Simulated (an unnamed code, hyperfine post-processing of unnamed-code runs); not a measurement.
**19F NMR of paramagnetic GdSF**

How far does Gd shift the 19F and 33S resonances of GdSF at 340 K?

Method: DFT, PBEsol+U, plane-wave PAW, default files (PAW set soft_2), collinear spin, scalar-relativistic, in the unnamed code.

### 1. The starting structure

The structure is tetragonal, space group P4/nmm (No. 129). The conventional cell has a = 3.830 Å, b = 3.830 Å, c = 6.853 Å, α = 90.00°, β = 90.00°, γ = 90.00°. Nearest to Gd lie 4 F at 2.48 Å and 5 S at 2.84 to 2.85 Å. S has 5 Gd at 2.84 to 2.85 Å nearest. Nearest to F lie 4 Gd at 2.48 Å. Farther neighbours and most contacts between anions are not listed.

The cell is an entry of the Crystallography Open Database; it need not be the form that is stable at ambient conditions. The atoms were relaxed beforehand at this level of theory at fixed cell, with all moments parallel.

### 2. The ferromagnetic state

The hyperfine field is read from the state with all Gd moments parallel, which stands for the saturated paramagnet. A Hubbard U holds the open shell closer to the ion than the plain functional does, which changes how much spin reaches the ligands.

The input, input.yaml:

```yaml
crystal:
  lattice:
    - [3.8297, 0.0, 0.0]
    - [0.0, 3.8297, 0.0]
    - [0.0, 0.0, 6.8529]
  atoms:
    - { symbol: Gd, position: [0.0, 0.5, 0.7705], spin: 7.0 }
    - { symbol: Gd, position: [0.5, 0.0, 0.2295], spin: 7.0 }
    - { symbol: S, position: [0.0, 0.5, 0.355] }
    - { symbol: S, position: [0.5, 0.0, 0.645] }
    - { symbol: F, position: [0.5, 0.5, 0.0] }
    - { symbol: F, position: [0.0, 0.0, 0.0] }
magnetization:
  spin_polarized: true
kpoints:
  mp_grid: { grid: [6, 6, 4] }
scf:
  lower_state_search: "off"
  occupations: { method: fermi_dirac, width: 0.02 }
hamiltonian:
  xc: pbesol
  hubbard: [{ species: Gd, l: f, u_eff: 4 }]
output:
  efg:
    contact_densities: true
    quadrupole_moments_barn: { Gd: 1.27, S: -0.0694 }
  forces: false
  write_density: true
  write_potential: true
  elf: true
  volumetric_format: npy
```

Launch:

```
dft run input.yaml --threads 4 --pin off --max-ram 8192MiB --backend cpu --events-out ev --progress --plain --runs-dir out
```

Numbers of over 12 decimals in the logs are rounded to 6 here.

What it wrote:

```text
[a pick of lines, long numbers rounded; other set-up, energy and force rows are left out]
Functional definition: PBEsol
Crystal: 6 atoms, lattice volume = 100.509 Å³
Basis set: ecut = 420 eV, 1951 PW (Γ)
Symmetry: 16 space group operations
Magnetic group: BNS 129.411 (UNI 1071), of the structure as read, at distance tolerance 4.6e-5 Å
k-points: 30 of 144
Functional: x = pbesol(κ = 0.804, μ = 0.123457), c = pbesol(β = 0.046)
SCF iter   1: F=—  HF=-21891.274940 eV  |F-HF|=—  |Δ(HF+E_count)|=         —  Δρ=6.14e-1 (↑3.85e-1 ↓6.14e-1)  dr2=1.29e3  dr2_m=2.90e1  M=2.420 μB ∫|m|=2.916 μB  β_m=0.30  ethr=3.10e-3  ⟨swp⟩=6.7  Hψ=10945  notcnv=0
preconditioner: auto → Kerker (q_TF=auto, 2.517 Å⁻¹)  [metal: Δε(μ)=0.003 eV  Ē_g=12.596 eV  σ=0.020 eV  W_gap=0.03  n_scr=36 (ndim 8)  ℏωp=28.2 eV  f_vac=0.000  D(μ)=31.76/eV (n_scr^D=764)]
SCF iter   2: F=—  HF=-21960.050329 eV  |F-HF|=—  |Δ(HF+E_count)|=    6.88e1  Δρ=6.96e-1 (↑6.96e-1 ↓3.86e-1)  dr2=1.12e3  dr2_m=2.72e1  M=2.005 μB ∫|m|=2.137 μB  β_m=0.30  ethr=3.10e-3  ⟨swp⟩=12.8  Hψ=13790  notcnv=0  defer=491
SCF iter   3: F=—  HF=-21833.455037 eV  |F-HF|=—  |Δ(HF+E_count)|=    1.27e2  Δρ=3.41e-1 (↑2.73e-1 ↓3.41e-1)  dr2=2.03e1  dr2_m=8.31e1  M=14.000 μB ∫|m|=14.165 μB  β_m=1.00  ethr=3.10e-3  ⟨swp⟩=6.3  Hψ=9693  notcnv=2  defer=478
SCF iter   4: F=—  HF=-21817.121991 eV  |F-HF|=—  |Δ(HF+E_count)|=    1.63e1  Δρ=5.85e-2 (↑3.30e-2 ↓5.85e-2)  dr2=1.04e1  dr2_m=4.76e-1  M=14.000 μB ∫|m|=14.280 μB  β_m=1.00  ethr=3.10e-3  ⟨swp⟩=5.5  Hψ=7976  notcnv=0  defer=279
SCF iter   5: F=—  HF=-21828.011940 eV  |F-HF|=—  |Δ(HF+E_count)|=    1.09e1  Δρ=2.60e-2 (↑2.48e-2 ↓2.60e-2)  dr2=5.19e0  dr2_m=1.19e-2  M=14.000 μB ∫|m|=14.188 μB  β_m=0.30  ethr=3.10e-3  ⟨swp⟩=4.8  Hψ=6854  notcnv=0  defer=296
SCF iter   6: F=—  HF=-21834.124926 eV  |F-HF|=—  |Δ(HF+E_count)|=    6.11e0  Δρ=1.27e-2 (↑1.26e-2 ↓1.27e-2)  dr2=3.06e0  dr2_m=3.17e-3  M=14.000 μB ∫|m|=14.220 μB  β_m=0.63  ethr=3.10e-3  ⟨swp⟩=3.4  Hψ=5232  notcnv=0  defer=294
SCF iter   7: F=—  HF=-21839.388826 eV  |F-HF|=—  |Δ(HF+E_count)|=    5.26e0  Δρ=1.19e-2 (↑1.10e-2 ↓1.19e-2)  dr2=1.40e0  dr2_m=3.53e-3  M=14.000 μB ∫|m|=14.224 μB  β_m=0.58  ethr=3.10e-3  ⟨swp⟩=4.3  Hψ=6222  notcnv=0  defer=282
SCF iter   8: F=—  HF=-21839.216183 eV  |F-HF|=—  |Δ(HF+E_count)|=   1.73e-1  Δρ=5.13e-3 (↑5.13e-3 ↓4.89e-3)  dr2=7.16e-1  dr2_m=2.64e-3  M=14.000 μB ∫|m|=14.222 μB  β_m=0.79  ethr=2.26e-3  ⟨swp⟩=3.2  Hψ=4366  notcnv=0  defer=280
SCF iter   9: F=—  HF=-21839.036151 eV  |F-HF|=—  |Δ(HF+E_count)|=   1.80e-1  Δρ=3.24e-3 (↑3.24e-3 ↓1.96e-3)  dr2=9.84e-2  dr2_m=1.75e-3  M=14.000 μB ∫|m|=14.226 μB  β_m=0.76  ethr=1.15e-3  ⟨swp⟩=4.5  Hψ=4768  notcnv=0  defer=278
SCF iter  10: F=—  HF=-21839.009760 eV  |F-HF|=—  |Δ(HF+E_count)|=   2.64e-2  Δρ=1.10e-3 (↑9.61e-4 ↓1.10e-3)  dr2=4.18e-3  dr2_m=2.63e-4  M=14.000 μB ∫|m|=14.231 μB  β_m=0.72  ethr=1.59e-4  ⟨swp⟩=4.9  Hψ=6322  notcnv=0  defer=283
SCF iter  11: F=—  HF=-21839.007989 eV  |F-HF|=—  |Δ(HF+E_count)|=   1.77e-3  Δρ=7.70e-4 (↑7.70e-4 ↓5.11e-4)  dr2=1.10e-3  dr2_m=1.55e-4  M=14.000 μB ∫|m|=14.233 μB  β_m=0.79  ethr=6.74e-6  ⟨swp⟩=4.1  Hψ=6025  notcnv=0  defer=280
SCF iter  12: F=—  HF=-21839.007927 eV  |F-HF|=—  |Δ(HF+E_count)|=   6.21e-5  Δρ=1.55e-4 (↑1.45e-4 ↓1.55e-4)  dr2=8.67e-5  dr2_m=4.89e-6  M=14.000 μB ∫|m|=14.234 μB  β_m=0.90  ethr=1.77e-6  ⟨swp⟩=2.6  Hψ=4872  notcnv=0  defer=279
SCF iter  13: F=—  HF=-21839.007947 eV  |F-HF|=—  |Δ(HF+E_count)|=   1.99e-5  Δρ=3.90e-5 (↑3.47e-5 ↓3.90e-5)  dr2=6.17e-6  dr2_m=1.87e-7  M=14.000 μB ∫|m|=14.235 μB  β_m=0.95  ethr=1.40e-7  ⟨swp⟩=2.1  Hψ=4451  notcnv=0  defer=279
SCF iter  14: F=—  HF=-21839.007947 eV  |F-HF|=—  |Δ(HF+E_count)|=   3.32e-7  Δρ=9.75e-6 (↑9.75e-6 ↓8.66e-6)  dr2=4.36e-7  dr2_m=3.65e-9  M=14.000 μB ∫|m|=14.235 μB  β_m=0.97  ethr=9.95e-9  ⟨swp⟩=2.2  Hψ=3867  notcnv=0  defer=279
iter 15 met the thresholds in force, and the SCF goes on: an eigenvalue changes by 0.11 meV, over its tolerance of 0.06 meV (output.eigenvalues, Limitations)
SCF iter  15: F=-21839.007947 eV  HF=-21839.007947 eV  |F-HF|=1.30e-8  |Δ(HF+E_count)|=   1.17e-7  Δρ=3.37e-6 (↑3.06e-6 ↓3.37e-6)  dr2=5.28e-8  dr2_m=6.96e-10  M=14.000 μB ∫|m|=14.235 μB  β_m=0.99  ethr=1.61e-10  ⟨swp⟩=12.9  Hψ=14741  notcnv=0
SCF iter  16: F=-21839.007947 eV  HF=-21839.007947 eV  |F-HF|=8.69e-10  |Δ(HF+E_count)|=   2.46e-9  Δρ=1.10e-6 (↑1.08e-6 ↓1.10e-6)  dr2=4.32e-9  dr2_m=1.86e-11  M=14.000 μB ∫|m|=14.235 μB  ethr=8.52e-11  ⟨swp⟩=1.1  Hψ=7174  notcnv=0
SCF 1 converged in 16 iterations: F = -21839.007947 eV  dr2 = 4.32e-9
SCF converged after 16 iterations
an eigenvalue changed by more than its tolerance at an iteration that met the thresholds in force, so the SCF went on 1 time: the last check found none over its tolerance
Magnetization: 14.0000 μB (38.0000 up, 24.0000 down)
Absolute magnetization: 14.2347 μB (∫|ρ↑−ρ↓|, with the PAW one-centre terms)
Per-site moments (μB) at R_I (Å): [(6.909499, 1.022148), (6.909499, 1.022148), (-0.044591, 1.172035), (-0.044591, 1.172035), (-0.00494979, 1.022148), (-0.00494979, 1.022148)]
Free energy (F): -21839.007947 eV
Fermi energy:    11.535380 eV
--- PAW observables at the nuclei: V_zz in 10²¹ V/m², potentials from the cell's mean, atoms counted from 1 ---
  atom   1  Gd V_zz =    +2.940508   η = 0.0000   by run symmetry: allowed   C_q = +90.2985 MHz
            electrostatic potential = -11775.493449 V   contact ρ = 3977454.220492 e/Å³   contact ρ_s (e/Å³): all electrons +5.691667, valence +77.051527
  atom   2  Gd V_zz =    +2.940508   η = 0.0000   by run symmetry: allowed   C_q = +90.2985 MHz
            electrostatic potential = -11775.493449 V   contact ρ = 3977454.220492 e/Å³   contact ρ_s (e/Å³): all electrons +5.691667, valence +77.051527
  atom   3  S  V_zz =    -2.785513   η = 0.0000   by run symmetry: allowed   C_q = +4.6743 MHz
            electrostatic potential = -1639.207409 V   contact ρ = 19697.913111 e/Å³   contact ρ_s (e/Å³): all electrons -0.307023, valence -0.320215
  atom   4  S  V_zz =    -2.785513   η = 0.0000   by run symmetry: allowed   C_q = +4.6743 MHz
            electrostatic potential = -1639.207409 V   contact ρ = 19697.913111 e/Å³   contact ρ_s (e/Å³): all electrons -0.307023, valence -0.320215
  atom   5  F  V_zz =    +1.836029   η = 0.0000   by run symmetry: allowed
            electrostatic potential = -742.231214 V   contact ρ = 3109.649898 e/Å³   contact ρ_s (e/Å³): all electrons +0.016090, valence -0.000064
  atom   6  F  V_zz =    +1.836029   η = 0.0000   by run symmetry: allowed
            electrostatic potential = -742.231214 V   contact ρ = 3109.649898 e/Å³   contact ρ_s (e/Å³): all electrons +0.016090, valence -0.000064
--- Band table (eV; the first three rows and the last of 60) ---
  k-point 0 ↑: bands = ["-33.4909", "-33.4787", "-13.3973", "-12.3252", "-10.8011", "-10.7980", "-10.7980", "-10.7441", "-10.7441", "-10.2912", "-0.9309", "-0.1126", "4.4611", "4.4647", "4.4647", "4.5170", "4.7528", "4.7528", "4.8423", "4.8423", "4.8748", "4.8803", "4.8883", "4.8971", "4.9023", "4.9023", "5.2538", "5.2538", "5.6489", "5.6497", "6.6553", "6.6553", "8.0419", "9.3850", "9.3850", "10.7258", "11.0745", "11.0745", "11.9735", "13.8216", "14.4721", "14.6474", "15.0191", "15.1756", "16.2014", "16.2293"]
  k-point 1 ↑: bands = ["-33.4901", "-33.4795", "-13.3946", "-12.3251", "-10.8421", "-10.7936", "-10.7936", "-10.7485", "-10.7485", "-10.2492", "-0.9908", "-0.0373", "4.4652", "4.4652", "4.4985", "4.5158", "4.7559", "4.7559", "4.8416", "4.8416", "4.8773", "4.8934", "4.8934", "4.8940", "4.8945", "4.8953", "5.2648", "5.2648", "5.4888", "5.6372", "6.6406", "6.6406", "8.2301", "9.4253", "9.4253", "10.3130", "11.0469", "11.0469", "12.1825", "13.5226", "14.5444", "14.7993", "14.9313", "15.8504", "16.2861", "16.2861"]
  k-point 2 ↑: bands = ["-33.4892", "-33.4804", "-13.3919", "-12.3250", "-10.8780", "-10.7882", "-10.7882", "-10.7540", "-10.7540", "-10.2122", "-1.0432", "0.0310", "4.4656", "4.4656", "4.5146", "4.5438", "4.7590", "4.7590", "4.8419", "4.8419", "4.8810", "4.8839", "4.8839", "4.8908", "4.8998", "4.9243", "5.2755", "5.2755", "5.3125", "5.6253", "6.6259", "6.6259", "8.4783", "9.4671", "9.4671", "9.8765", "11.0173", "11.0173", "12.5588", "13.0617", "14.7087", "14.7516", "14.9730", "16.3799", "16.3799", "16.3909"]
  k-point 29 ↓: bands = ["-30.3944", "-30.3944", "-12.8844", "-12.8844", "-8.8113", "-8.8113", "-8.6505", "-8.6505", "-8.3696", "-8.3696", "-0.1358", "-0.1358", "4.4928", "4.4928", "5.6394", "5.6394", "6.7294", "6.7294", "7.6563", "7.6563", "9.5687", "9.5687", "9.9784", "9.9784", "13.9895", "13.9895", "14.0491", "14.0491", "14.0515", "14.0515", "14.0950", "14.0950", "14.1390", "14.1390", "14.1494", "14.1494", "14.1797", "14.1797", "16.4075", "16.4075", "17.3164", "17.3164", "17.4993", "17.4993", "17.9907", "17.9907"]
Occupation matrices written to <dir>
```

It took 11 s on 4 threads of Arm Neoverse V2, shared host; peak memory 0.68 GiB; 36 s of CPU time.

The cell holds 14.00 μB on 2 Gd, so S = 3.50. The contact field is B = (2μ₀/3) μB ρ_s, 7.769 T for 1 e/Å³, and A_iso = γB/(2πS) sums over all ions. The valence part leaves out the polarisation of the shells that the files keep in the core (H has none; for Li and Na most or all inner electrons count as valence):

| site | atom | atoms in cell | links to Gd | field (T) | valence part (T) | A_iso (MHz) |
| --- | --- | --- | --- | --- | --- | --- |
| F | 5 | 2 | bonded to 4 Gd at 2.48 Å | 0.125 | -4.9e-4 | 1.43 |
| S | 3 | 2 | bonded to 5 Gd at 2.84 Å | -2.39 | -2.49 | -2.23 |

Spin density in the ac plane at fractional y = 0.000, with atoms of Gd and S and F within 0.2 Å of it.

Ten even steps from '_' (0 e/Å³) to '@' (13 e/Å³), each cell a mean:
```
____________________________
____________________________
____________________________
____________________________
____________________________
____________________________
____________________________
____________________________
____________________________
____________________________
____________________________
____________________________
____________________________
____________________________
____________________________
____________________________
__________..::--::__________
__________::**%%++..________
__________--##@@**..________
__________..--++--__________
______________..____________
____________________________
____________________________
____________________________
```
Columns run along a (3.8 Å), rows up along c (6.9 Å). Atoms in or near the plane, at fractional coordinates: Gd at (0.50, 0.23), S at (0.50, 0.64), F at (0.00, 0.00).

### 3. One ion reversed at a time

Above the ordering point the moments are not free: their couplings set the Weiss constant, which scales every shift. Reversing one ion measures these couplings, and shows at once how much of each shift that ion sends.

input.yaml, the sections that differ from step 2:

```yaml
crystal:
  lattice:
    - [3.8297, 0.0, 0.0]
    - [0.0, 3.8297, 0.0]
    - [0.0, 0.0, 6.8529]
  atoms:
    - { symbol: Gd, position: [0.0, 0.5, 0.7705], spin: -6.9 }
    - { symbol: Gd, position: [0.5, 0.0, 0.2295], spin: 6.9 }
    - { symbol: S, position: [0.0, 0.5, 0.355] }
    - { symbol: S, position: [0.5, 0.0, 0.645] }
    - { symbol: F, position: [0.5, 0.5, 0.0] }
    - { symbol: F, position: [0.0, 0.0, 0.0] }
output:
  efg:
    contact_densities: true
    quadrupole_moments_barn: { Gd: 1.27, S: -0.0694 }
  forces: false
# magnetization, kpoints, scf, hamiltonian: as in step 2
```

What it wrote:

```text
[a pick of lines, long numbers rounded; other set-up, energy and force rows are left out]
[...]
atom   1  Gd V_zz =    +2.948594   η = 0.0000   by run symmetry: allowed   C_q = +90.5468 MHz
[...]
atom   2  Gd V_zz =    +2.948590   η = 0.0000   by run symmetry: allowed   C_q = +90.5467 MHz
[...]
atom   3  S  V_zz =    -2.790481   η = 0.0000   by run symmetry: allowed   C_q = +4.6827 MHz
[...]
atom   4  S  V_zz =    -2.789694   η = 0.0000   by run symmetry: allowed   C_q = +4.6813 MHz
[...]
atom   5  F  V_zz =    +1.830654   η = 0.0002   by run symmetry: allowed
[...]
atom   6  F  V_zz =    +1.830654   η = 0.0002   by run symmetry: allowed
[...]
Occupation matrices written to <dir>
```

Elapsed: 15 s, on 4 threads; peak memory 0.59 GiB.

The parallel state has -21839.0079 eV at zero smearing. Each flip reverses one ion with all its periodic images. It gives an energy and, by half the change of the contact field, the share of that set of ions in each shift at 340 K (ppm; atoms of one site can get unlike shares):

| atom reversed | energy (eV) | change (meV) | F | S |
| --- | --- | --- | --- | --- |
| Gd1 | -21839.0055 | 2.4 | 370 | -10300 / -3860 |

In mean-field theory Θ = ΔE (S + 1) / (6 S k_B): Θ = 6 K. Couplings between an ion and its own images are missing, and in this cell images lie no farther than 1.2 times the shortest distance between magnetic ions, so couplings that may matter are lost and this Θ is not relied on. Θ = 0 is used for the shifts.

### 4. Cost against result

Spin transfer to the ligands hangs on how far the functional delocalises the open shell, so other levels show how much the fields depend on it.

Contact fields (T) with all moments parallel; times on 4 threads of Arm Neoverse V2, shared host. HSE06 ran on a 4×4×3 mesh, against 6×6×4 for the first row. r2SCANh ran on a 4×4×3 mesh, against 6×6×4 for the first row. Each level takes the cutoff that its files ask for.

| level | moment (μB) | time | F | S |
| --- | --- | --- | --- | --- |
| PBEsol +U Gd 4 eV | 14.00 | 11 s | 0.125 | -2.39 |
| PBEsol +U Gd 8 eV | 14.00 | 10 s | -0.0743 | -2.86 |
| r2SCAN +U Gd 1 eV | 14.00 | 24 s | -0.106 | -3.58 |
| HSE06 | 14.00 | 27 s | 0.0131 | -2.48 |
| r2SCANh | 14.00 | 38 s | -0.180 | -3.66 |

### 5. Scaling to the paramagnet

The shift is δ = B · g μB (S + 1) / (3 k_B (T − Θ)) with g = 2; at 340 K and Θ = 0 K one tesla gives 5927 ppm. The anisotropy is a sum over point dipoles on the Gd ions, scaled alike; on atoms bound to Gd, spin in their own p shell adds an anisotropy that this leaves out.

| site | nucleus | δ_iso (ppm) | reduced anisotropy (ppm) | asymmetry |
| --- | --- | --- | --- | --- |
| F | 19F | 741 | 986 | 0.00 |
| S | 33S | -14100 | -441 | 0.00 |

The reduced anisotropy is δ_zz − δ_iso, with zz the principal value farthest from δ_iso. The flips give a small Θ, as is common among 4f⁷ ions.

19F MAS at 11.7 T (468.9 MHz), 62.5 kHz, 340 K; contact and dipolar shift alone, no orbital or quadrupolar part; lines under 1.5 % of the strongest are left out. Lines of the NMR spectrum (strongest = 100):

| position (ppm) | label | intensity |
| --- | --- | --- |
| -58.8 | F -6 | 1.8 |
| 74.5 | F -5 | 7.2 |
| 207.8 | F -4 | 35 |
| 341.1 | F -3 | 100 |
| 474.4 | F -2 | 92 |
| 607.6 | F -1 | 56 |
| 740.9 | F centre | 17 |
| 874.2 | F +1 | 38 |
| 1007.5 | F +2 | 43 |
| 1140.8 | F +3 | 14 |
| 1274.1 | F +4 | 39 |
| 1407.4 | F +5 | 30 |
| 1540.7 | F +6 | 22 |
| 1674.0 | F +7 | 11 |
| 1807.2 | F +8 | 4.2 |

### 6. Summary of results

| Item | Value |
| --- | --- |
| spin of Gd | 3.50 |
| Weiss constant, mean field (rough, not used) | 6 K |
| 19F contact shift at 340 K, Θ = 0 K | 741 ppm |
| 33S contact shift at 340 K, Θ = 0 K | -14100 ppm |

What this shows: At 340 K the Gd moments shift 19F on F by 741 ppm and 33S on S by -14100 ppm, scaled with a pure Curie law. No measured Weiss constant is at hand, and the one from single flips is too rough to scale with, so the shifts are given for a pure Curie law; each 30 K of Θ would move them by about 9 %. Over the levels shown that keep the moment, the field at F runs from -0.180 T (r2SCANh) to 0.125 T (PBEsol +U Gd 4 eV); among the sites in the table it changes sign at F. On F the levels differ even in sign, so neither size nor sign of that shift is settled. 2 further runs of this session (trial settings, or flips that did not finish) are not shown. All this holds only well above the ordering temperature and the strongest exchange, neither of which is computed. The orbital (chemical) shift and the pseudocontact shift from g anisotropy are not included. The contact density that the log prints at Gd itself is not to be used: it has the opposite sign to measured fields of 4f⁷ ions. Fields at its neighbours can be tens of per cent off. For anions bound to the magnetic ion the point-dipole anisotropy lacks the spin in their own p orbitals, and their lines are broad and relax fast. On F total and valence fields differ by over a quarter of the total (by up to 1.0 times the total); that core part hangs on the functional and on the program's treatment of the cores, and where it exceeds the total neither size nor sign of the shift is settled. The dipole sum is for a spherical crystallite; bulk susceptibility, which broadens real lines, and quadrupolar couplings are left out.

[Logs are printed without paths, hosts, clocks, repeated set-up lines and the standing remarks that a program may print on its own settings, such as how far it seeks lower states.]

[Hosts, paths, dates, database ids (printed as entryN), source tags and the programs' standing remarks are cut or masked in the printed files.]
